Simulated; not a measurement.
# The self-interstitial O_i (4-fold void) in ThSiO4 (I4_1/amd) at charge −1, part 2 of 3

Wanted: the geometry of O_i (4-fold void) at charge −1 in ThSiO4 (I4_1/amd), and the states that it brings. We take a cell of 48 host atoms with 1 O put in.

Plane-wave PAW DFT, PBEsol; relaxation and single points of a defect supercell at fixed charge in a uniform background.

So far. Step 2 (Geometry, PBEsol): Among the atoms that came to bonding distance: Si12–O49 1.78 Å (from 3.28).

### Step 3. Single point on the relaxed structure

Level of this step: plane-wave PAW DFT, PBEsol; single point of a charged defect supercell on the structure relaxed with PBEsol.

This run also reports how far each state near the gap is spread, and the spin density at the nuclei.

The input, qm1_M1.point/input.yaml:

```yaml
crystal:
  checkpoint: "../qm1_M1.relax.run"
  host: checkpoint
total_charge: -1
basis:
  ecutwfc: 420
  xc_grid: 2
hamiltonian:
  xc: pbesol
kpoints:
  mp_grid: { grid: [1, 1, 1], shift: [0.25, 0.25, 0.25] }
magnetization:
  spin_polarized: true
  initial_magnetization: 1
  spin_locking: { lock_magnetization: hard }
scf:
  occupations: { method: fixed }
  max_iter: 60
output:
  forces: true
  eigenvalues: true
  charged_corrections:
    epsilon: [3.7, 3.7, 3.93]
    static_epsilon: [13.47, 13.47, 11.97]
    defect_position: [0.5367, 0.5883, 0.7133]
  eigenstates: { localisation: true }
  populations: true
  efg: {}
  band_densities: [{ bands: [v1, v1] }, { bands: [c1, c1] }]
  write_density: true
  write_potential: true
  volumetric_format: npy
  elf: true
checkpoint:
  read: "../qm1_M1.relax.run"
  write: "../qm1_M1.point.run"
  compress: false
  write_wavefunctions: false
  write_every: 100000
```

On the command line:

```console
> dft run input.yaml --threads 4 --pin off --max-ram 7536MiB --backend cpu --events-out ev --progress --plain --runs-dir out
```

Numbers of over 12 decimals in the logs are rounded to 6 here.

The program printed:

```text
[...]
crystal.checkpoint: the structure is that of <dir>, a `relax` run, at its step 15: its result, under pbesol at a charge of -1 e; 49 atoms read, 0 with a starting moment; crystal.structure_sha256 for this input is
Th: projections on atomic orbitals take those of the free atom [Xe 4f14 5d10] 5f0 6s2 6p6 6d2 7s2, of charge +0.00 (hamiltonian.pseudopotentials.projection_atoms); [...]
Th: output.efg is read without spin–orbit coupling, which moves field gradients at and beside such atoms by some per cent and up to a factor of two; PAW files take it under magnetization.noncollinear and magnetization.spin_orbit
[...]
Crystal: 49 atoms, lattice volume = 640.664 Å³
Basis set: ecut = 420 eV, 12505 PW (Γ), exchange–correlation on 128×128×144 points (8 copies of the dense FFT grid, shifted against one another)
Bands: 213, of which v1, the nominal top of the filled ones, is band 164 counted from 1 (163 counted from 0)
Symmetry: 1 space group operations
[...]
k-points: 1
[...]
Starting moments: Σ|m| = 1 μB on 49 of 49 sites; this step starts from the density that it was given
[...]
SCF iter   1: F=—  HF=-127997.089000 eV  |F-HF|=—  |Δ(HF+E_count)|=         —  Δρ=6.05e-7 (↑5.33e-7 ↓6.05e-7)  dr2=7.42e-9  dr2_m=1.71e-10  M=1.000 μB ∫|m|=1.129 μB  β_m=0.30  ethr=7.11e-12  ⟨swp⟩=4.0  Hψ=1046  notcnv=0
[...]
SCF iter   2: F=-127997.089000 eV  HF=-127997.089000 eV  |F-HF|=1.02e-9  |Δ(HF+E_count)|=  2.18e-10  Δρ=2.88e-7 (↑2.67e-7 ↓2.88e-7)  dr2=2.42e-9  dr2_m=7.33e-11  M=1.000 μB ∫|m|=1.129 μB  ethr=2.27e-12  ⟨swp⟩=7.0  Hψ=2130  notcnv=0
SCF 1 converged in 2 iterations: F = -127997.089000 eV  dr2 = 2.42e-9
[...]
SCF converged after 2 iterations
Magnetization: 1.0000 μB (164.0000 up, 163.0000 down)
Absolute magnetization: 1.1303 μB (∫|ρ↑−ρ↓|, with the PAW one-centre terms)
[...]
Per-site moments (μB) at R_I (Å): [(5.097894549273676e-5, 0.965756), (-0.000121279, 0.974349), (-0.00430202, 0.961824), [... 46 left out ...]
Free energy (F): -127997.089000 eV
[...]
Internal energy: -127997.089000 eV  (E = F + TS)
E sigma→0 (E₀):  -127997.089000 eV
Fermi energy:    8.825193 (↑ 8.825193, ↓ 8.047997) eV
[...]
--- Forces (eV/Å), atoms counted from 1 ---
  atom   1  Th    -0.00730783    -0.01069915    -0.00101201
  atom   2  Th    -0.00797791     0.00384938     0.00425850
  atom   3  Th     0.00135074     0.01420960    -0.00966518
  [... 2 atoms left out ...]
  atom   6  Th     0.00730715    -0.01419222     0.01608672
  [... 4 atoms left out ...]
  atom  11  Si    -0.00469898     0.00199799    -0.00324564
  [... 6 atoms left out ...]
  atom  18  O      0.00003970    -0.00127700     0.00010124
  [... 5 atoms left out ...]
  atom  24  O     -0.00088600     0.00324771    -0.00110560
  [... 1 atom left out ...]
  atom  26  O     -0.00040419    -0.00309912    -0.00084834
  [... 8 atoms left out ...]
  atom  35  O     -0.01030062     0.00690837    -0.00440323
  [... 3 atoms left out ...]
  atom  39  O      0.00186073    -0.00142759    -0.00277701
  [... 7 atoms left out ...]
  atom  47  O      0.00183989     0.00109952    -0.00204355
  [... 1 atom left out ...]
  atom  49  O      0.00335957     0.00719004    -0.00249528
  max |Σ_I F_I| component: 2.87e-6 eV/Å
--- PAW observables at the nuclei: V_zz in 10²¹ V/m², potentials from the cell's mean, atoms counted from 1 ---
  [... 4 lines on atoms farther from the defect left out ...]
  atom   3  Th V_zz =   -10.943773   η = 0.6284   by run symmetry: allowed
            electrostatic potential = -20415.126583 V   contact ρ = 31035269.079761 e/Å³   contact ρ_s (e/Å³): all electrons -0.550095, valence -0.593593
  [... 4 lines on atoms farther from the defect left out ...]
  atom   6  Th V_zz =    +6.184447   η = 0.3091   by run symmetry: allowed
[...]
atom  11  Si V_zz =    -1.948588   η = 0.1855   by run symmetry: allowed
[...]
atom  18  O  V_zz =    +5.111128   η = 0.2502   by run symmetry: allowed
[...]
atom  24  O  V_zz =    +5.091750   η = 0.2461   by run symmetry: allowed
[...]
atom  26  O  V_zz =    +4.903966   η = 0.1069   by run symmetry: allowed
[...]
atom  35  O  V_zz =    +7.659039   η = 0.6843   by run symmetry: allowed
[...]
atom  39  O  V_zz =    +5.062430   η = 0.1861   by run symmetry: allowed
[...]
atom  47  O  V_zz =    +4.880127   η = 0.1545   by run symmetry: allowed
[...]
atom  49  O  V_zz =    +7.684372   η = 0.6877   by run symmetry: allowed
[...]
F Makov-Payne    = n/a  (the rows are of the electrons' constant alone; dft place-levels tells what screens the charge)
[...]
--- Band table (eV) ---
[...]
--- Löwdin populations: 49 sites ---
  site symbol       q [e]    m [muB]
     0     Th     10.8537     0.0001
     1     Th     10.8281    -0.0007
     2     Th     10.8586    -0.0190
  [... 2 atoms left out ...]
     5     Th     10.8569    -0.0172
  [... 4 atoms left out ...]
    10     Si      2.3696     0.0001
  [... 6 atoms left out ...]
    17      O      6.6425     0.0012
  [... 5 atoms left out ...]
    23      O      6.6329     0.0203
  [... 1 atom left out ...]
    25      O      6.6357     0.0000
  [... 8 atoms left out ...]
    34      O      6.4912     0.5012
  [... 3 atoms left out ...]
    38      O      6.6245     0.0079
  [... 7 atoms left out ...]
    46      O      6.6456     0.0000
  [... 1 atom left out ...]
    48      O      6.4900     0.5033
  spilling = 0.007312 (of n_electrons = 327.000000)
--- Band densities, each state counted as filled ---
  window                                       electrons  max residual (eV)  cut levels
  bands: [v1, v1]                    1.000000 + 1.000000             2.5e-5           0
  bands: [c1, c1]                    1.000000 + 1.000000             1.9e-4           0
```

Wall time 22 s (4 threads of Arm Neoverse V1, shared host); peak memory 1.6 GiB.

From eigenstates.tsv, first k-point; energies on the run's zero. The participation number counts the atoms that a state is spread over, of 49; bands count from 0.

```tsv
spin	band	energy (eV)	occupation	participation	largest share on	share
down	157	7.448	1.00	26.6	O19	0.08
down	158	7.565	1.00	19.4	O19	0.10
down	159	7.609	1.00	17.1	O46	0.12
down	160	7.655	1.00	25.9	O32	0.09
down	161	7.751	1.00	16.9	O48	0.12
down	162	8.048	1.00	7.6	O35	0.24
down	163	10.287	0.00	2.6	O49	0.43
down	164	12.816	0.00	10.9	Th2	0.17
down	165	12.909	0.00	8.8	Th2	0.25
down	166	12.940	0.00	6.4	Th4	0.35
down	167	12.998	0.00	10.5	Th2	0.16
up	158	7.527	1.00	18.3	O19	0.11
up	159	7.554	1.00	14.4	O46	0.13
up	160	7.624	1.00	23.0	O32	0.09
up	161	7.684	1.00	24.7	O48	0.11
up	162	7.887	1.00	11.4	O35	0.14
up	163	8.825	1.00	2.8	O49	0.42
up	164	12.814	0.00	10.9	Th2	0.17
up	165	12.909	0.00	8.8	Th2	0.25
up	166	12.940	0.00	6.4	Th4	0.35
up	167	12.998	0.00	10.6	Th2	0.16
up	168	13.040	0.00	10.4	Th8	0.19
```

Under PBEsol at one point at (¼, ¼, ¼), the highest filled state is spin up, spread over 3 of 49 atoms, and the lowest empty one, 1.46 eV above it, is spin down, spread over 3 of 49 atoms.

Löwdin populations of the atoms near the centre, and their excess over far atoms of the same element, which can also hold differences between inequivalent host sites (the log counts sites from 0):

```tsv
atom	distance from the centre (Å)	electrons	excess
O49	1.41	6.490	-0.152
O26	2.01	6.636	-0.007
O18	2.05	6.643	0.000
O39	2.19	6.625	-0.018
Th3	2.31	10.859	0.018
Th6	2.36	10.857	0.017
O35	2.73	6.491	-0.151
O47	2.90	6.646	0.003
```

The largest moments in the atoms' spheres: O49 0.41, O35 0.41, O22 0.02, O24 0.02, O39 0.01, O42 0.01 μB.

Isotropic hyperfine couplings from the contact spin densities (Fermi contact term with core polarisation, no dipolar part), the largest:

```tsv
atom	isotope	distance from the centre (Å)	contact spin density (e/Å³)	A (MHz)
Si12	29Si	3.09	-0.236	31.0
O49	17O	1.41	0.231	-20.7
O35	17O	2.73	0.227	-20.4
Th6	229Th	2.36	-0.916	-19.6
Th3	229Th	2.31	-0.550	-11.7
O22	17O	5.03	0.0701	-6.3
O24	17O	2.91	0.0545	-4.9
O42	17O	4.23	0.0451	-4.1
O39	17O	2.19	0.0369	-3.3
O29	17O	4.13	0.0252	-2.3
```

Spin density in the ac plane at fractional y = 0.588, through the centre, with atoms of Th and Si and O within 0.45 Å of it.

Ten even steps from '_' (0.00 e/Å³) to '@' (0.11 e/Å³), each cell a mean:
```
______________________________________________________
______________________________________________________
______________________________________________________
______________________________________________________
______________________________________________________
______________________________________________________
__________________________________--==::______________
________________________________..==@@##--..__________
__________________________________..==**==..__________
____________________________________..::....__________
______________________________________________________
______________________________________________________
____________________________________________::..______
____________________________________________....______
______________________________________________________
______________________________________________________
______________________________________________________
______________________________________________________
______________________________________________________
______________________________________________________
______________________________________________________
______________________________________________________
______________________________________________________
______________________________________________________
```
Columns run along a (9.5 Å), rows up along c (10.1 Å). Atoms in or near the plane, at fractional coordinates: Th at (0.12, 0.38), Si at (0.12, 0.87), O at (0.87, 0.45), O at (0.29, 0.88), O at (0.95, 0.04), O at (0.75, 0.91).

Valence density in the ac plane at fractional y = 0.588, through the centre, with atoms of Th and Si and O within 0.45 Å of it. It is the smooth field of the valence electrons, not physical close to the nuclei.

Values in e/Å³, 13 rows by 16 columns, each cell a mean:
```
0.7 0.4 0.3 0.9 2.2 1.0 0.8 1.5 1.4 0.6 0.7 3.7 2.9 0.4 0.1 0.3
0.2 0.4 0.2 0.8 3.5 4.0 0.7 0.6 1.0 0.6 0.4 2.0 4.5 1.3 0.1 0.1
0.1 0.3 0.4 0.3 0.4 0.9 0.4 0.1 0.2 0.4 0.3 0.2 0.5 0.4 0.1 0.0
0.0 0.1 0.1 0.1 0.1 0.1 0.1 0.1 0.1 0.3 0.8 0.5 0.1 0.1 0.1 0.0
0.1 0.0 0.0 0.0 0.0 0.0 0.1 0.2 0.1 0.1 0.2 0.3 0.1 0.1 0.1 0.1
0.2 0.1 0.1 0.1 0.2 0.1 0.3 0.9 1.0 0.2 0.1 0.1 0.2 0.1 0.1 0.1
0.8 1.1 0.7 0.4 0.7 0.7 0.3 0.7 1.3 0.6 0.1 0.1 0.5 1.5 0.8 0.3
0.9 1.3 1.1 1.1 0.5 0.6 0.3 0.2 0.3 0.4 0.2 0.2 0.4 2.0 2.3 0.6
0.3 1.0 1.3 1.4 0.5 0.1 0.1 0.1 0.1 0.4 0.6 0.4 0.4 0.4 0.5 0.3
0.0 0.1 0.4 0.5 0.3 0.3 0.2 0.1 0.0 0.2 0.6 0.5 0.3 0.2 0.1 0.1
0.0 0.0 0.1 0.1 0.1 0.3 0.7 0.3 0.1 0.0 0.1 0.2 0.1 0.2 0.3 0.2
0.5 0.1 0.0 0.0 0.1 0.2 0.4 0.4 0.1 0.0 0.0 0.0 0.1 0.3 1.5 2.3
1.9 0.3 0.1 0.1 0.1 0.2 0.8 1.1 0.6 0.2 0.3 0.4 0.2 0.1 0.8 3.2
```
Columns run along a (9.5 Å), rows up along c (10.1 Å). Atoms in or near the plane, at fractional coordinates: Th at (0.12, 0.38), Si at (0.12, 0.87), O at (0.87, 0.45), O at (0.29, 0.88), O at (0.95, 0.04), O at (0.75, 0.91).

Electrostatic potential energy in the ac plane at fractional y = 0.588, through the centre, with atoms of Th and Si and O within 0.45 Å of it. With pseudopotentials it is smooth inside the atoms' cores, unlike the true potential.

Ten even steps from '_' (-46 eV) to '@' (15 eV), each cell a mean:
```
##**++**%%@@%%##%%%%**::____..++%%@@**==++%%@@@@@@@@%%
%%++....--##++----####++..____--##%%**::..--%%@@@@@@@@
%%**::____==++::..--##%%**----==**%%%%==..::**@@@@@@@@
@@%%++::__::****====##@@%%########%%@@%%**++##@@@@@@@@
@@@@%%##++++##%%%%%%@@@@@@@@%%%%%%@@@@@@@@@@@@@@@@@@@@
@@@@@@@@%%%%%%@@@@@@@@@@@@@@@@@@@@@@@@@@@@@@@@@@@@@@@@
@@@@@@@@@@@@@@@@@@@@@@@@@@@@@@@@@@%%%%@@@@@@@@@@@@@@@@
@@@@@@@@@@@@@@@@@@@@@@@@@@@@@@@@@@@@%%@@@@@@@@@@@@@@@@
@@@@@@@@@@@@@@@@@@@@@@@@@@@@@@@@@@@@@@@@@@@@@@@@@@@@@@
@@@@@@@@@@@@@@@@@@@@@@@@@@@@@@@@@@@@@@@@@@@@@@@@@@@@@@
%%%%%%%%@@@@@@@@@@@@%%%%##**##@@@@@@@@@@@@@@@@@@@@@@%%
##++++**%%@@@@@@@@@@%%##**++**%%@@@@@@@@@@@@%%@@@@@@%%
++..__..==##%%%%%%%%%%##++++**%%@@@@@@@@@@%%++++##%%%%
++________::##%%@@@@@@%%##****##%%@@@@%%@@%%++--==%%%%
##--________--##@@@@@@@@%%%%##%%%%%%%%%%%%%%%%**++##%%
%%**::______::**%%@@@@@@@@@@@@@@@@@@%%%%####%%%%@@@@@@
@@%%##==::..==**%%@@@@@@@@@@@@@@@@%%%%%%######%%@@@@@@
@@@@@@%%##**####%%@@@@@@@@@@@@@@@@@@@@%%%%%%##%%%%@@@@
@@@@@@@@@@%%%%%%@@@@@@@@@@@@@@@@@@@@@@@@@@%%%%%%%%@@@@
@@@@@@@@@@@@@@@@@@@@%%@@@@@@@@@@@@@@@@@@@@@@@@@@@@@@@@
@@@@@@@@@@@@@@@@@@@@%%%%@@@@@@@@@@@@@@@@@@@@@@@@%%%%@@
%%@@@@@@@@@@@@@@@@%%%%%%%%@@@@@@@@@@@@@@@@@@@@@@**--==
==%%@@@@@@@@@@@@@@%%**++++##%%@@@@@@@@@@@@@@@@@@##--::
==##%%@@@@@@@@@@@@##++::..::++%%@@@@@@@@@@@@@@@@@@##==
```
Columns run along a (9.5 Å; values clipped at the 3rd and 97th percentile), rows up along c (10.1 Å). Atoms in or near the plane, at fractional coordinates: Th at (0.12, 0.38), Si at (0.12, 0.87), O at (0.87, 0.45), O at (0.29, 0.88), O at (0.95, 0.04), O at (0.75, 0.91).

### Step 4. Another attempt

The same state is set up once more, with less care.

The input, qm1_M1.try0/input.yaml:

```yaml
crystal:
  lattice:
    - [0.0, 7.12975487, 6.30160584]
    - [7.12975487, 0.0, 6.30160584]
    - [7.12975487, 7.12975487, 0.0]
  atoms:
    - { symbol: Th, position: [-0.0014895, -0.00171823, 0.497784] }
    - { symbol: Th, position: [0.25345235, 0.24108884, 0.75322229] }
    - { symbol: Th, position: [0.49949904, 0.50733072, -0.01147971] }
[... 2 atom lines left out ...]
    - { symbol: Th, position: [0.38111995, 0.8709057, 0.62530268] }
[... 4 atom lines left out ...]
    - { symbol: Si, position: [0.50068259, 0.49444816, 0.50140767] }
    - { symbol: Si, position: [0.73004217, 0.75667784, 0.73937886] }
[... 3 atom lines left out ...]
    - { symbol: Si, position: [0.87778923, 0.36498281, 0.63019499] }
[... 1 atom line left out ...]
    - { symbol: O, position: [0.4934665, 0.66918851, 0.50234492] }
[... 5 atom lines left out ...]
    - { symbol: O, position: [0.87426094, 0.53357041, 0.45462539] }
[... 1 atom line left out ...]
    - { symbol: O, position: [0.29368172, 0.61782917, 0.87833829] }
[... 8 atom lines left out ...]
    - { symbol: O, position: [0.50431827, 0.82023134, 0.81458809] }
[... 3 atom lines left out ...]
    - { symbol: O, position: [0.71127326, 0.35552496, 0.80875211] }
[... 7 atom lines left out ...]
    - { symbol: O, position: [0.50761285, 0.32274721, 0.67353795] }
[... 1 atom line left out ...]
    - { symbol: O, position: [0.64298155, 0.68127704, 0.67608477] }
  host:
    repeats: [1, 1, 1]
    atoms:
      - { symbol: Th, position: [0.0, 0.0, 0.5] }
      - { symbol: Th, position: [0.25, 0.25, 0.75] }
      # ... 46 more atoms of the perfect host
total_charge: -1
basis:
  ecutwfc: 420
  xc_grid: 2
hamiltonian:
  xc: pbesol
kpoints:
  mp_grid: { grid: [1, 1, 1], shift: [0.25, 0.25, 0.25] }
magnetization:
  spin_polarized: true
  initial_magnetization: 1
  spin_locking: { lock_magnetization: hard }
scf:
  occupations: { method: fixed }
  max_iter: 75
output:
  forcess: true
  eigenvalues: true
  charged_corrections:
    epsilon: [3.7, 3.7, 3.93]
    static_epsilon: [13.47, 13.47, 11.97]
    defect_position: [0.5367, 0.5883, 0.7133]
```

The program printed:

```text
Error: YAML parse error: error: line 123 column 3: unknown field `forcess`, expected one of write_density, write_potential, write_potential_components, volumetric_format, write_bands, fatbands, populations, hubbard, elf, band_densities, bader, dos, optics, [...]
   --> <input>:123:3
    |
121 |   max_iter: 75
122 | output:
123 |   forcess: true
    |   ^ unknown field `forcess`, expected one of write_density, write_potential, write_potential_components, volumetric_format, write_bands, fatbands, populations, hubbard, elf, band_densities, bader, dos, optics, efg, charged_corrections, wannier, [...]
124 |   eigenvalues: true
125 |   charged_corrections:
    |
```

It took 0.03 s on 4 threads; peak memory 0.022 GiB.

The program refused the input before any cycle.

The program's message: “Error: YAML parse error: error: line 123 column 3: unknown field `forcess`, expected one of write_density, write_potential, write_potential_components, volumetric_format, write_bands, fatbands, popula …”

A key was misspelt on purpose.

What was changed: output.forces = "forcess" (was "forces").

(Part 2 of 3 ends here.)

[Logs are printed without paths, hosts, clocks, repeated set-up lines and the standing remarks that a program may print on its own settings, such as how far it seeks lower states.]

[Hosts, paths, dates, database ids (printed as entryN), source tags and the programs' standing remarks are cut or masked in the printed files.]

[A defect's name tells the site on which it was built; relaxed atoms can leave that site.]

[For some hosts the program warned that the k-mesh of the response run may be too coarse for force constants and the static dielectric constant; such warnings are not shown here.]
